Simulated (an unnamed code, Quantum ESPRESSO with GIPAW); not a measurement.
# Solid-state NMR of LiBC4N4 by GIPAW, part 2 of 2

Wanted: NMR shieldings and quadrupolar couplings for each site of LiBC4N4.

Quantum ESPRESSO with GIPAW; PBE.

So far. Step 2 (Self-consistent run): It converged in 19 cycles to an estimated accuracy of 8e-11 Ry, on 10 irreducible k-points.

## (3) GIPAW: job nmr (continued)

Level of this step: DFT, PBE, plane-wave PAW (pslibrary 1.0.0 recipes), scalar-relativistic, GIPAW shieldings (Quantum ESPRESSO with GIPAW).

The f-sum rule is met to 0.0016 of 40.7 (0.004 %). Converged shieldings require that this miss be small, but a small miss does not prove them.

From the symmetric part of each tensor, with principal values σ11 ≤ σ22 ≤ σ33: σ_iso is their mean, the span is σ33 − σ11 and the skew 3(σ_iso − σ22)/span. (gipaw.x prints an anisotropy in another convention.)

| site | atom no. | atoms in cell | σ_iso (ppm) | span (ppm) | skew |
| --- | --- | --- | --- | --- | --- |
| N | 1 | 4 | -45.8 | 497.9 | 1.00 |
| C | 5 | 4 | 41.9 | 348.3 | 1.00 |
| B | 9 | 1 | 130.3 | 0.0 | - |
| Li | 10 | 1 | 87.53 | 0.00 | - |

The macroscopic shape term is switched off. For a spherical sample the valence susceptibility of this run would add about 6 ppm to every site, a rough estimate, since the susceptibility converges slowly and lacks part of the PAW terms. Differences within the crystal don't depend on it, but shieldings of different compounds can't be compared to better than a few ppm without it.

B and Li sit on cubic site symmetry, where the tensor must be isotropic. An axis of order three or more runs through N and C, so two principal values coincide and the skew is ±1. In this run the largest span is that of N (site symmetry 3m), with principal values -211.7, -211.7 and 286.1 ppm. On N the most shielded direction lies along its short bond to C: a field along the bond can't mix the bonding orbital with those across it, so the paramagnetic term is smallest there. On C the most shielded direction lies along its short bond to N: a field along the bond can't mix the bonding orbital with those across it, so the paramagnetic term is smallest there.

## (4) Field gradients

14N has a quadrupole moment, which couples to the field gradient and broadens the lines. The gradient is a property of the ground-state density and needs no response; it is taken from a second code that counts the whole PAW charge. C_Q = eQV_zz/h, with Q = 0.02044 barn for 14N.

This step: DFT, PBE, plane-wave PAW, default files (PAW set soft_2), scalar-relativistic, field gradients (unnamed code), on the same atoms.

Input file input.yaml:

```yaml
crystal:
  lattice:
    - [5.4815, 0.0, 0.0]
    - [0.0, 5.4815, 0.0]
    - [0.0, 0.0, 5.4815]
  atoms:
    - { symbol: "N", position: [0.71101071, 0.71101071, 0.71101071] }
    - { symbol: "N", position: [0.28898929, 0.71101071, 0.28898929] }
    - { symbol: "N", position: [0.28898929, 0.28898929, 0.71101071] }
    - { symbol: "N", position: [0.71101071, 0.28898929, 0.28898929] }
    - { symbol: C, position: [0.8332239865, 0.8332239865, 0.8332239865] }
    - { symbol: C, position: [0.1667760135, 0.8332239865, 0.1667760135] }
    - { symbol: C, position: [0.1667760135, 0.1667760135, 0.8332239865] }
    - { symbol: C, position: [0.8332239865, 0.1667760135, 0.1667760135] }
    - { symbol: B, position: [0.0, 0.0, 0.0] }
    - { symbol: Li, position: [0.5, 0.5, 0.5] }
kpoints:
  mp_grid: { grid: [4, 4, 4] }
scf:
  occupations: { method: fixed }
hamiltonian:
  xc: pbe
  pseudopotentials: { kind: paw, frozen_core: stored }
output:
  forces: false
  stress: false
  efg:
    quadrupole_moments_barn: { "N": 0.02044, B: 0.04059, Li: -0.0401 }
```

Launch:

```bash
> dft run input.yaml --threads 4 --pin off --max-ram 8192MiB --backend cpu --events-out ev --progress --plain --runs-dir out
```

Output:

```text
[... set-up, SCF cycles and energies left out ...]
--- PAW observables at the nuclei: V_zz in 10²¹ V/m², potentials from the cell's mean, atoms counted from 1 ---
  atom   1  N  V_zz =    -7.828655   η = 0.0000   by run symmetry: allowed   C_q = -3.8692 MHz
  atom   2  N  V_zz =    -7.828655   η = 0.0000   by run symmetry: allowed   C_q = -3.8692 MHz
  atom   3  N  V_zz =    -7.828655   η = 0.0000   by run symmetry: allowed   C_q = -3.8692 MHz
  atom   4  N  V_zz =    -7.828655   η = 0.0000   by run symmetry: allowed   C_q = -3.8692 MHz
  atom   5  C  V_zz =    -4.223220   η = 0.0000   by run symmetry: allowed
  atom   6  C  V_zz =    -4.223220   η = 0.0000   by run symmetry: allowed
  atom   7  C  V_zz =    -4.223220   η = 0.0000   by run symmetry: allowed
  atom   8  C  V_zz =    -4.223220   η = 0.0000   by run symmetry: allowed
  atom   9  B  V_zz =    -0.000000   η = 0.0000   by run symmetry: forbidden   C_q = -0.0000 MHz
  atom  10  Li V_zz =    +0.000000   η = 0.0000   by run symmetry: forbidden   C_q = -0.0000 MHz
[the lines on potentials at the nuclei are left out]
```

Run time: 0.86 s. Hardware: 4 threads of Arm Neoverse V2, shared host; peak memory 0.4 GiB; 2.8 s of CPU time.

## (5) Sites, surroundings and shifts

A shielding is counted from the bare nucleus and a shift from a reference compound, with the opposite sign. A fitted line does better than one reference, as its slope takes up part of the functional's error. For ¹H and ⁷Li, with little paramagnetic shielding, slope and scatter come mostly from geometry, vibration and the shape term.

Shifts follow from reference lines fitted to measured solids with this functional and these files. 7Li: δ = (88.06 − σ), zero at aqueous Li+, fitted to 5 measured values, from Li2O, Li2S, LiBr, LiCl and LiF, with a scatter of 1.1 ppm r.m.s., with σ taken with the shape term of a sphere (5.8 ppm here); 13C: δ = (172.7 − σ) / 1.041, zero at TMS, fitted to 5 measured values, from C, C3H4O4 and SiC, with a scatter of 1.3 ppm r.m.s., with σ taken with the shape term of a sphere (5.8 ppm here). Kinds of site that fitted badly were split off after the misses were seen, so the scatter is that of the points kept.

Covalently bonded atoms count as neighbours within 1.18 times the sum of their radii. Otherwise a cation's neighbours lie within 1.2 times its shortest bond (1.3 for large cations, each anion's radius taken off where they differ), and an anion's are the cations that count it.

```
site  atom no.  atoms in cell  surroundings     bonds (Å)  δ_iso (ppm)  C_Q (MHz)   η_Q
   N         1              4    bound to C         1.160            -      -3.87  0.00
   C         5              4           CNB  1.16 to 1.58        120.1          -     -
   B         9              1           BC4         1.583            -       0.00  0.00
  Li        10              1          LiN4         2.003        -5.24      0.000  0.00
```

Simulated spectrum, 7Li fast MAS, 14.1 T (233.3 MHz), lines broadened by 0.5 ppm; rigid lattice, with dipolar and J couplings and satellite transitions left out: a single narrow line at -5.24 ppm.

Simulated spectrum: 13C MAS at 8 kHz, 14.1 T (151.0 MHz), lines broadened by 1.2 ppm; rigid lattice, with dipolar and J couplings left out. Lines over 1.5 % of the strongest (ppm: area): 332.1: 0.02, 279.1: 0.08, 226.1: 0.53, 173.1: 1.00, 120.1: 0.46, 67.1: 0.16, 14.2: 0.49, -38.8: 0.22, -91.8: 0.11, -144.8: 0.03. Spinning sidebands lie 53.0 ppm apart.

## (6) Outcome

```yaml
7li_shift: -5.24 ppm
13c_shift: 120.1 ppm
11b_shielding_without_shape_term: 130.3 ppm
15n_shielding_without_shape_term: -45.8 ppm
14n_size_of_c_q: 3.87 MHz
```

What this shows: 7Li has one site (LiN4), with isotropic shift -5.24 ppm. 13C has one site (CNB), with isotropic shift 120.1 ppm. No sound run at another cutoff or mesh is at hand, so convergence rests on the f-sum rule and on experience with these files. This build of gipaw.x prints that it is not audited and that its numbers are no references by themselves. It also reports spline_ps as false although the input sets it; why was not traced.

[Banner, clock, file and message-heading lines were taken out of the pw.x and gipaw.x logs.]

[Logs are printed without paths, hosts, clocks, repeated set-up lines and the standing remarks that a program may print on its own settings, such as how far it seeks lower states.]

[Hosts, paths, dates, database ids (printed as entryN), source tags and the programs' standing remarks are cut or masked in the printed files.]

[Where no reference line passes its bar on scatter, no shift is given, so a measured shift of this compound may stand uncompared.]

[This study's Quantum ESPRESSO runs used a patched development version (8.0dev).]
